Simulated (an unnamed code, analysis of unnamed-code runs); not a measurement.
# AlN (P6_3mc):N_i (−3), local modes and isotope shifts

Which modes are local to N_i in AlN (P6_3mc), and how do they shift with mass?

Calculated with the unnamed code; plane-wave PAW DFT, PBE; finite-displacement force constants among the atoms nearest to a defect, the others at rest; PAW set soft_1.

## 1. Starting point

The cell holds 73 atoms: 36 Al and 37 N. Its edges and angles: a = 9.389 Å, b = 9.389 Å, c = 10.035 Å, α = 90.0°, β = 90.0°, γ = 120.0°. It derives from AlN (space group P6_3mc). Nearest the centre at fractional (0.667, 0.667, 0.345): N73 at 0.16 Å, Al41 at 1.85 Å, Al65 at 1.85 Å, Al33 at 1.86 Å, Al66 at 2.17 Å, Al34 at 2.17 Å, Al58 at 2.17 Å, N43 at 2.36 Å. The cell carries charge −3.

Structure file:

```xyz
73
Lattice="9.3893 0.0000 0.0000 -4.6946 8.1313 0.0000 0.0000 0.0000 10.0348" Properties=species:S:1:pos:R:3 pbc="T T T"
Al    1.5790    0.8929    2.5095
Al    0.0138    1.7967    4.9708
N     1.5772    0.8941    4.4321
N    -0.0011    1.8053    1.9041
Al    1.5618    0.9030    7.5834
Al   -0.0102    1.8105   10.0245
N     1.5588    0.9047    9.4845
N     0.0138    1.7967    6.9035
Al    0.0071    3.6136    2.4821
Al   -1.5631    4.5279    4.9708
N     0.0210    3.6217    4.3962
N    -1.5631    4.5106    1.9041
Al    0.0134    3.6172    7.4555
Al   -1.5631    4.5002   10.0245
N    -0.0145    3.6011    9.3749
N    -1.5631    4.5279    6.9035
Al   -1.5631    6.3353    2.5095
Al   -3.0187    7.2876    5.1009
N    -1.5630    6.3332    4.4321
N    -3.1529    7.2100    1.9336
Al   -1.5630    6.3153    7.5834
Al   -3.1546    7.2091   10.0719
N    -1.5630    6.3119    9.4845
N    -3.0811    7.2515    7.0168
Al    4.6841    0.8929    2.5095
Al    3.1315    1.6775    5.1009
N     4.6859    0.8941    4.4321
N     3.1316    1.8323    1.9335
Al    4.7014    0.9029    7.5834
Al    3.1316    1.8343   10.0718
N     4.7043    0.9046    9.4844
N     3.1316    1.7496    7.0167
Al    3.1316    3.7567    2.6384
Al    1.7064    4.5946    4.8803
N     3.1314    3.3386    4.5878
N     1.4953    4.4728    1.8008
Al    3.1316    3.6067    7.4446
Al    1.5607    4.5106    9.9787
N     3.1316    3.6072    9.3807
N     1.5724    4.5174    6.8887
Al    1.6936    6.2477    2.6384
Al   -0.1073    7.2875    5.1008
N     1.3313    6.4569    4.5878
N     0.0268    7.2100    1.9336
Al    1.5633    6.3230    7.4446
Al    0.0284    7.2091   10.0719
N     1.5638    6.3227    9.3808
N    -0.0449    7.2515    7.0167
Al    7.8262    0.8940    2.4820
Al    6.2493    1.7967    4.9708
N     7.8262    0.8779    4.3962
N     6.2643    1.8053    1.9041
Al    7.8262    0.8868    7.4555
Al    6.2733    1.8105   10.0245
N     7.8262    0.9190    9.3749
N     6.2494    1.7967    6.9035
Al    6.2560    3.6137    2.4820
Al    4.5566    4.5949    4.8802
N     6.2419    3.6218    4.3962
N     4.7678    4.4728    1.8007
Al    6.2497    3.6173    7.4555
Al    4.7025    4.5106    9.9786
N     6.2777    3.6012    9.3749
N     4.6907    4.5174    6.8886
Al    4.5697    6.2478    2.6385
Al    3.1316    7.0632    4.8802
N     4.9319    6.4572    4.5881
N     3.1316    7.3070    1.8008
Al    4.6998    6.3230    7.4445
Al    3.1316    7.2314    9.9787
N     4.6994    6.3227    9.3807
N     3.1315    7.2179    6.8887
N     3.1318    5.4174    3.6178
```

The cell's shortest repeat is 9.4 Å.

## 2. Vibrational modes, charge −3

Forces under small displacements give the force constants. A mode that lives on the defect needs only the atoms around it, at up to six displacements each.

The 7 atoms nearest to the defect's starting centre are displaced in turn, the others stay at rest.

phon.qm3/input.yaml

```yaml
crystal:
  lattice:
    - [9.38927087, 9.0e-08, 0.0]
    - [-4.69463551, 8.13134706, 0.0]
    - [0.0, 0.0, 10.03480661]
  atoms:
    - { symbol: Al, position: [0.22308102168, 0.10981471046, 0.25008404284] }
    - { symbol: Al, position: [0.11194933834, 0.22096064415, 0.49535749072] }
    - { symbol: "N", position: [0.22295368811, 0.10995467273, 0.44166779029] }
    - { symbol: "N", position: [0.11088697794, 0.22201593522, 0.18974971877] }
    - { symbol: Al, position: [0.22185987166, 0.11104578296, 0.75570983952] }
    - { symbol: Al, position: [0.11024748758, 0.22265789431, 0.99897368511] }
    - { symbol: "N", position: [0.2216479283, 0.1112559177, 0.9451571021] }
    - { symbol: "N", position: [0.11194794626, 0.22095677462, 0.68795562564] }
    - { symbol: Al, position: [0.22296079189, 0.44440511954, 0.24734635693] }
    - { symbol: Al, position: [0.11194121853, 0.55684654092, 0.49535688861] }
    - { symbol: "N", position: [0.22494266428, 0.44540209906, 0.43809765492] }
    - { symbol: "N", position: [0.1108865931, 0.55472151951, 0.18975114047] }
    - { symbol: Al, position: [0.22384946824, 0.44485122099, 0.74296765945] }
    - { symbol: Al, position: [0.110247526, 0.55344274447, 0.99897467096] }
    - { symbol: "N", position: [0.21989102993, 0.44287228992, 0.93424264201] }
    - { symbol: "N", position: [0.11194679331, 0.55684365958, 0.68795297938] }
    - { symbol: Al, position: [0.22308511982, 0.77911498903, 0.25008394066] }
    - { symbol: Al, position: [0.1266126286, 0.89623388873, 0.50832301008] }
    - { symbol: "N", position: [0.22295782841, 0.77885865823, 0.44166979189] }
    - { symbol: "N", position: [0.10754864101, 0.88669633727, 0.19268999111] }
    - { symbol: Al, position: [0.22186276853, 0.77666603132, 0.75570818044] }
    - { symbol: Al, position: [0.10731536735, 0.88658232032, 1.0036916032] }
    - { symbol: "N", position: [0.22165152424, 0.77624533359, 0.94515655155] }
    - { symbol: "N", position: [0.11774713468, 0.89179864481, 0.69924470304] }
    - { symbol: Al, position: [0.55378779314, 0.10981205939, 0.25008241533] }
    - { symbol: Al, position: [0.43667442044, 0.20630215202, 0.50831746615] }
    - { symbol: "N", position: [0.55405022169, 0.10995226451, 0.44166888723] }
    - { symbol: "N", position: [0.44619538805, 0.2253351737, 0.19268180507] }
    - { symbol: Al, position: [0.556240894, 0.1110429639, 0.75570467744] }
    - { symbol: Al, position: [0.44632000735, 0.22558684567, 1.00368437531] }
    - { symbol: "N", position: [0.55666053063, 0.11125410131, 0.9451532442] }
    - { symbol: "N", position: [0.44110853935, 0.21516244202, 0.69923889193] }
    - { symbol: Al, position: [0.56452403109, 0.46199902957, 0.26292131434] }
    - { symbol: Al, position: [0.46426028165, 0.56505219108, 0.48634058432] }
    - { symbol: "N", position: [0.53880519714, 0.41058578816, 0.45719268058] }
    - { symbol: "N", position: [0.43428595978, 0.55006346889, 0.1794602998] }
    - { symbol: Al, position: [0.55530182608, 0.44355109123, 0.74187541674] }
    - { symbol: Al, position: [0.44357880274, 0.55471388668, 0.99441107766] }
    - { symbol: "N", position: [0.55533348353, 0.44361568557, 0.93481982678] }
    - { symbol: "N", position: [0.44524405307, 0.55554868369, 0.68647825263] }
    - { symbol: Al, position: [0.56455554306, 0.76835281463, 0.2629285923] }
    - { symbol: Al, position: [0.43668652933, 0.89622249757, 0.50831069784] }
    - { symbol: "N", position: [0.53882987993, 0.79407620143, 0.4571929438] }
    - { symbol: "N", position: [0.44620351745, 0.8866964725, 0.19269100814] }
    - { symbol: Al, position: [0.55530393326, 0.77760361384, 0.74188140514] }
    - { symbol: Al, position: [0.44632135527, 0.88658361938, 1.00369533062] }
    - { symbol: "N", position: [0.55533370756, 0.77756942558, 0.93482580813] }
    - { symbol: "N", position: [0.44111243797, 0.89179428651, 0.69923409856] }
    - { symbol: Al, position: [0.88849757588, 0.10994517992, 0.24734262862] }
    - { symbol: Al, position: [0.77606329272, 0.2209652942, 0.4953552288] }
    - { symbol: "N", position: [0.88750654432, 0.10796621771, 0.43809365358] }
    - { symbol: "N", position: [0.77818268395, 0.22201812487, 0.18974771861] }
    - { symbol: Al, position: [0.88805247285, 0.10905382497, 0.7429654429] }
    - { symbol: Al, position: [0.77946365917, 0.22265926459, 0.99897066375] }
    - { symbol: "N", position: [0.89003395757, 0.11301540366, 0.9342400779] }
    - { symbol: "N", position: [0.77606407021, 0.22095965247, 0.68795217934] }
    - { symbol: Al, position: [0.88849410156, 0.44441013585, 0.2473421181] }
    - { symbol: Al, position: [0.76783478743, 0.56507928344, 0.48632610291] }
    - { symbol: "N", position: [0.88749794439, 0.44541161056, 0.43809254889] }
    - { symbol: "N", position: [0.7828289861, 0.55006439491, 0.17944944068] }
    - { symbol: Al, position: [0.888052666, 0.44485594075, 0.74296158453] }
    - { symbol: Al, position: [0.77819162234, 0.55471718536, 0.99440315836] }
    - { symbol: "N", position: [0.89003601619, 0.44287276473, 0.93423700394] }
    - { symbol: "N", position: [0.77735160901, 0.55554961113, 0.68647038448] }
    - { symbol: Al, position: [0.87086989942, 0.7683623858, 0.26293207732] }
    - { symbol: Al, position: [0.76785297014, 0.86864230294, 0.48633193299] }
    - { symbol: "N", position: [0.92232409966, 0.79410684276, 0.45721790213] }
    - { symbol: "N", position: [0.78283825727, 0.89862327335, 0.17945250733] }
    - { symbol: Al, position: [0.88935596648, 0.7776035247, 0.7418671052] }
    - { symbol: Al, position: [0.77819204, 0.88932697506, 0.99440571157] }
    - { symbol: "N", position: [0.88929127342, 0.7775717008, 0.93481854476] }
    - { symbol: "N", position: [0.77735489241, 0.88766143835, 0.6864774947] }
    - { symbol: "N", position: [0.66666665943, 0.66623232043, 0.36052906746] }
  host:
    repeats: [3, 3, 2]
    atoms:
      - { symbol: Al, position: [0.66666667, 0.33333333, 0.49923537] }
      - { symbol: Al, position: [0.33333333, 0.66666667, 0.99923537] }
      - { symbol: "N", position: [0.66666667, 0.33333333, 0.88076463] }
      - { symbol: "N", position: [0.33333333, 0.66666667, 0.38076463] }
total_charge: -3
basis:
  ecutwfc: 420
  xc_grid: 2
hamiltonian:
  xc: pbe
  pseudopotentials: { kind: paw, paw: { folder: soft_1 } }
kpoints:
  mp_grid: { grid: [1, 1, 1] }
scf:
  occupations: { method: fermi_dirac, width: 0.01 }
  max_iter: 80
output: {}
checkpoint:
  read: "../qm3.relax_smeared.run"
  write: "../phon.qm3.run"
  compress: false
  write_wavefunctions: false
  write_every: 100000
phonons:
  supercell: [1, 1, 1]
  displaced_sites: [32, 33, 40, 57, 64, 65, 72]
```

The run is started by

```bash
$ dft run input.yaml --threads 4 --pin off --max-ram 7536MiB --backend cpu --events-out ev --progress --plain --runs-dir out
```

Numbers of over 12 decimals in the logs are rounded to 6 here.

What it wrote:

```text
[... repeated set-up lines and file paths are left out, and long positions are rounded to six places ...]
Engine: dft, aarch64-unknown-linux-gnu
Pseudopotentials: kind: paw
Pseudopotential: Al, paw, valence charge 3, recommended cutoff 420 eV (normal), soft_1/Al.paw
Pseudopotential: N, paw, valence charge 5, recommended cutoff 420 eV (normal), soft_1/N.paw
Functional definition: PBE
  parameter kappa = 0.804
  parameter beta = 0.066725
  exchange = pbe_x(kappa = kappa, mu = beta*pi^2/3)
  correlation = pbe_c(beta = beta)
Crystal: 73 atoms, lattice volume = 766.132 Å³
Basis set: ecut = 420 eV, 14913 PW (Γ), exchange–correlation on 128×128×144 points (8 copies of the dense FFT grid, shifted against one another)
Bands: 221, of which v1, the nominal top of the filled ones, is band 148 counted from 1 (147 counted from 0)
Symmetry: 1 space group operations
k-points: 1
Non-local potential: Al, projectors of the file, l = 0: 2, l = 1: 2, l = 2: 1
Non-local potential: N, projectors of the file, l = 0: 2, l = 1: 2, l = 2: 1
PAW form: soft (Blöchl's): semilocal exchange-correlation on the pseudo side does not see the compensation charge
PAW one-centre angular grid: Al, 110 points (default); XC on 64 Gauss nodes
PAW one-centre angular grid: N, 110 points (default); XC on 64 Gauss nodes
Initial density: read from a saved state, or passed on in memory by an earlier SCF of this step, an earlier step, the calling program or the single point that the run made first
Initial wavefunctions: those read from a saved state, or passed on in memory by an earlier step or the calling program
Functional: x = pbe(κ = 0.804, μ = 0.219515), c = pbe(β = 0.066725)
iter 1 solved again at ethr=1.67e-11 eV; its pass at ethr=3.10e-3 eV (dr2=4.94e-8 eV) is discarded
SCF iter   1: F=—  HF=-33620.014897 eV  |F-HF|=—  |Δ(HF+E_count)|=         —  Δρ=2.43e-6  dr2=4.94e-8  ethr=1.67e-11  ⟨swp⟩=1.0  Hψ=617  notcnv=0
preconditioner: auto → Resta (q_TF=auto, 2.328 Å⁻¹)  ε∞=4.2  [insulator: Δε(μ)=2.263 eV  Ē_g=12.928 eV  σ=0.010 eV  W_gap=1.00  n_scr=162 (ndim 8)  ℏωp=23.1 eV  f_vac=0.000  D(μ)=0.00/eV (n_scr^D=0)  ε∞_Penn≈4.2]
SCF iter   2: F=—  HF=-33620.014897 eV  |F-HF|=—  |Δ(HF+E_count)|=   9.20e-9  Δρ=6.61e-7  dr2=3.81e-9  ethr=1.67e-11  ⟨swp⟩=2.0  Hψ=368  notcnv=0
SCF iter   3: F=—  HF=-33620.014897 eV  |F-HF|=—  |Δ(HF+E_count)|=  1.75e-10  Δρ=3.76e-7  dr2=1.37e-9  ethr=1.29e-12  ⟨swp⟩=2.0  Hψ=333  notcnv=0
SCF iter   4: F=—  HF=-33620.014897 eV  |F-HF|=—  |Δ(HF+E_count)|=  5.02e-10  Δρ=1.83e-7  dr2=2.91e-10  ethr=1.00e-12  ⟨swp⟩=3.0  Hψ=367  notcnv=0
SCF iter   5: F=-33620.014897 eV  HF=-33620.014897 eV  |F-HF|=7.28e-12  |Δ(HF+E_count)|=  1.46e-11  Δρ=2.70e-8  dr2=5.33e-12  ethr=1.00e-12  ⟨swp⟩=4.0  Hψ=524  notcnv=0
SCF 1 converged in 5 iterations: F = -33620.014897 eV  dr2 = 5.33e-12
[...]
SCF 2 converged in 9 iterations: F = -33620.014842 eV  dr2 = 7.17e-13
[...]
SCF 3 converged in 10 iterations: F = -33620.014847 eV  dr2 = 2.28e-14
[...]
SCF 4 converged in 9 iterations: F = -33620.014833 eV  dr2 = 6.93e-13
[...]
SCF 5 converged in 10 iterations: F = -33620.014835 eV  dr2 = 1.64e-14
[...]
SCF 6 converged in 9 iterations: F = -33620.014849 eV  dr2 = 8.54e-13
[...]
SCF 7 converged in 10 iterations: F = -33620.014855 eV  dr2 = 1.49e-14
[...]
SCF 8 converged in 8 iterations: F = -33620.014843 eV  dr2 = 3.19e-12
[...]
SCF 9 converged in 10 iterations: F = -33620.014841 eV  dr2 = 1.45e-14
[...]
SCF 10 converged in 9 iterations: F = -33620.014848 eV  dr2 = 6.57e-13
[...]
SCF 11 converged in 10 iterations: F = -33620.014843 eV  dr2 = 1.68e-14
[...]
SCF 12 converged in 9 iterations: F = -33620.014849 eV  dr2 = 6.96e-13
[...]
SCF 13 converged in 10 iterations: F = -33620.014841 eV  dr2 = 1.30e-14
[...]
SCF 14 converged in 9 iterations: F = -33620.014841 eV  dr2 = 6.37e-13
[...]
SCF 39 converged in 10 iterations: F = -33620.014840 eV  dr2 = 2.50e-14
[...]
SCF 40 converged in 9 iterations: F = -33620.014844 eV  dr2 = 6.45e-13
[...]
SCF 41 converged in 10 iterations: F = -33620.014842 eV  dr2 = 2.30e-14
[...]
SCF 42 converged in 9 iterations: F = -33620.014845 eV  dr2 = 7.17e-13
[...]
SCF 43 converged in 10 iterations: F = -33620.014844 eV  dr2 = 1.56e-14
SCF converged after 5 iterations
Free energy (F): -33620.014897 eV
Harris-Foulkes:  -33620.014897 eV  (|F-HF|=7.28e-12)
Internal energy: -33620.014897 eV  (E = F + TS)
E sigma→0 (E₀):  -33620.014897 eV
Fermi energy:    9.868761 eV
--- Per-component energies (eV) ---
  E_band       = 584.538478
  E_kinetic    = 5820.784016
  E_local      = -7898.416917  (includes V_loc(G=0)·N_el)
  E_nonlocal   = 1638.897052
  E_hartree    = 2938.245008
  E_xc         = -3653.264092
  E_vxc        = -3963.611433  (∫ρ·V_xc dr)
  E_paw        = -21653.033631  (= ΣΔE_a)
  E_vpaw       = -889.636891  (= ΣTr[D̂ρ^β])
  E_aug_tail   = 0.032693  (compensation charges beyond the density's cutoff)
  E_ewald      = -10813.259028
  E_smearing   = -0.000000  (= −TS)
  E_closure    = 0.000000  (closes the sum)
  E_deformation_potential = -50.990665  (in the stress; not in F)
  Σ components = -33620.014897   (vs F -33620.014897, Δ=0.00e0)
--- Forces (eV/Å), atoms counted from 1 ---
  atom   1  Al    -0.00004505    -0.00016714     0.00130107
  atom   2  Al     0.00001594    -0.00038827    -0.00073361
  [... 30 atoms left out ...]
  atom  33  Al     0.00042435     0.00102983     0.00162919
  atom  34  Al    -0.00087866    -0.00034193    -0.00105309
  atom  35  N      0.00022787     0.00065987     0.00038617
  [... 5 atoms left out ...]
  atom  41  Al    -0.00158470     0.00032546     0.00096180
  [... 1 atom left out ...]
  atom  43  N      0.00175532    -0.00101846    -0.00100322
  [... 14 atoms left out ...]
  atom  58  Al     0.00162605    -0.00186209    -0.00031856
  [... 6 atoms left out ...]
  atom  65  Al     0.00192040     0.00051880     0.00035996
  atom  66  Al    -0.00061811     0.00161027     0.00066419
  atom  67  N     -0.00201010    -0.00184649    -0.00180282
  [... 5 atoms left out ...]
  atom  73  N     -0.00120666     0.00204118    -0.00158197
  max |Σ_I F_I| component: 8.44e-6 eV/Å
--- Band table (eV) ---
  k-point 0: bands = ["-8.1182", "-7.3228", "-7.2054", "-6.9576", [... 213 left out ...] "17.7368", "17.7369", "17.8852", "17.9604"]
--- Phonons: 42 displaced members + reference (amplitude 0.0025 Å, Σ member SCF iterations 388) ---
  symmetry images taken by strict's conditions (phonons.symmetry_images: auto; settled by no image being taken that strict refuses)
  force constants formed among 7 of 73 sites (Al 32, Al 33, Al 40, Al 57, Al 64, Al 65, N 72); the other 66 at rest. The modes move the named sites alone.
  the frequencies, the zero-point energy and the sums are of the block with the acoustic sum rule laid on its rows. Row sums over every site: 4.6e-4 eV/Å² at the most
  transpose residual: 1.1e-4 eV/Å²
  largest component of a force at the reference: 2.0e-3 eV/Å on a named site, 2.5e-3 eV/Å on a site at rest
  frequencies among the named sites at Γ of the cell (cm⁻¹): 326.60 326.66 332.97 335.85 335.89 346.96 346.96 369.23 378.35 378.37 422.39 423.41 440.39 459.35 459.39 507.64 507.68 514.77 620.17 705.65 705.78
  unstable modes among the named sites: 0
  frequencies as built, with no sum rule (cm⁻¹): 326.61 326.67 332.97 335.85 335.89 346.96 346.96 369.23 378.35 378.38 422.39 423.41 440.39 459.35 459.39 507.64 507.68 514.77 620.17 705.65 705.78
  zero-point energy: 0.573084 eV/cell   skipped modes (ω ≤ 0): 0
  not written: the harmonic force-constant file, the file of eigenvectors (these modes' are written with the force constants), the density of states and the dispersion, which are of every site
```

Wall time 3.1 min (4 threads of Arm Neoverse V1, shared host); peak memory 0.87 GiB; 12 min of CPU time.

Frequencies (cm⁻¹): 327, 327, 333, 336, 336, 347, 347, 369, 378, 378, 422, 423, 440, 459, 459, 508, 508, 515, 620, 706, 706.

The highest modes, neighbours within 0.3 cm⁻¹ together, with the atoms that hold the largest share of the mass-weighted motion:

| mode (cm⁻¹) | modes | mostly on | share |
| --- | --- | --- | --- |
| 706 | 2 | N73 | 0.91 |
| 620 | 1 | N73 | 0.75 |
| 515 | 1 | 6 Al atoms | 0.86 |
| 508 | 2 | 6 Al atoms | 0.98 |
| 459 | 2 | 6 Al atoms | 1.00 |
| 440 | 1 | 6 Al atoms | 1.00 |
| 423 | 1 | 3 Al atoms | 0.91 |
| 422 | 1 | 6 Al atoms | 0.98 |

Displacements in the mode at 706 cm⁻¹ (one member of the set), the longest set to 1:

| atom | x | y | z |
| --- | --- | --- | --- |
| N73 | 0.89 | 0.45 | 0.00 |
| Al65 | -0.12 | -0.07 | 0.03 |
| Al66 | -0.10 | 0.00 | 0.00 |
| Al58 | -0.05 | -0.08 | 0.01 |
| Al41 | -0.08 | 0.02 | -0.01 |
| Al33 | -0.03 | -0.06 | -0.01 |

The same force constants with one atom's mass changed (harmonic; one of equivalent atoms and modes; a selection: the three modes with most weight on each atom were tried, and rows pass where the shift fits the atom's share).

| atom | mass (u) | new mass (u) | mode (cm⁻¹) | with the new mass (cm⁻¹) | old over new |
| --- | --- | --- | --- | --- | --- |
| N73 | 14.007 | 15.000 | 706 | 684 | 1.031 |
| N73 | 14.007 | 15.000 | 620 | 605 | 1.025 |

## 3. What came out

| Property | Result |
| --- | --- |
| atoms displaced | 7 |
| highest modes | 706 (2 modes), 620, 515, 508 (2 modes) cm⁻¹ |
| highest mode lies on | N73, share 0.91 |

**Reading.** The highest mode among the displaced atoms lies at 706 cm⁻¹, with a share of 0.91 on N73. No mode lies more than 3 % above the host's highest zone-centre mode (882 cm⁻¹, from a linear-response run of the host's unit cell, which may be at another functional or a lower cutoff, so it is good to some per cent); those near or below it would mix with host modes that the held atoms shut out, so they aren't local modes for certain. In the relaxed cell the nearest neighbours of N73 are Al65 at 1.93 Å, Al41 at 1.93 Å and Al33 at 1.93 Å. Limits: harmonic modes at zero temperature, the far atoms held, one cell of 73 atoms sampled at the zone centre, and PBE's own bond lengths, which move frequencies by a few per cent.

[Logs are printed without paths, hosts, clocks, repeated set-up lines and the standing remarks that a program may print on its own settings, such as how far it seeks lower states.]

[Hosts, paths, dates, database ids (printed as entryN), source tags and the programs' standing remarks are cut or masked in the printed files.]

[For some hosts the program warned that the k-mesh of the response run may be too coarse for force constants and the static dielectric constant; such warnings are not shown here.]
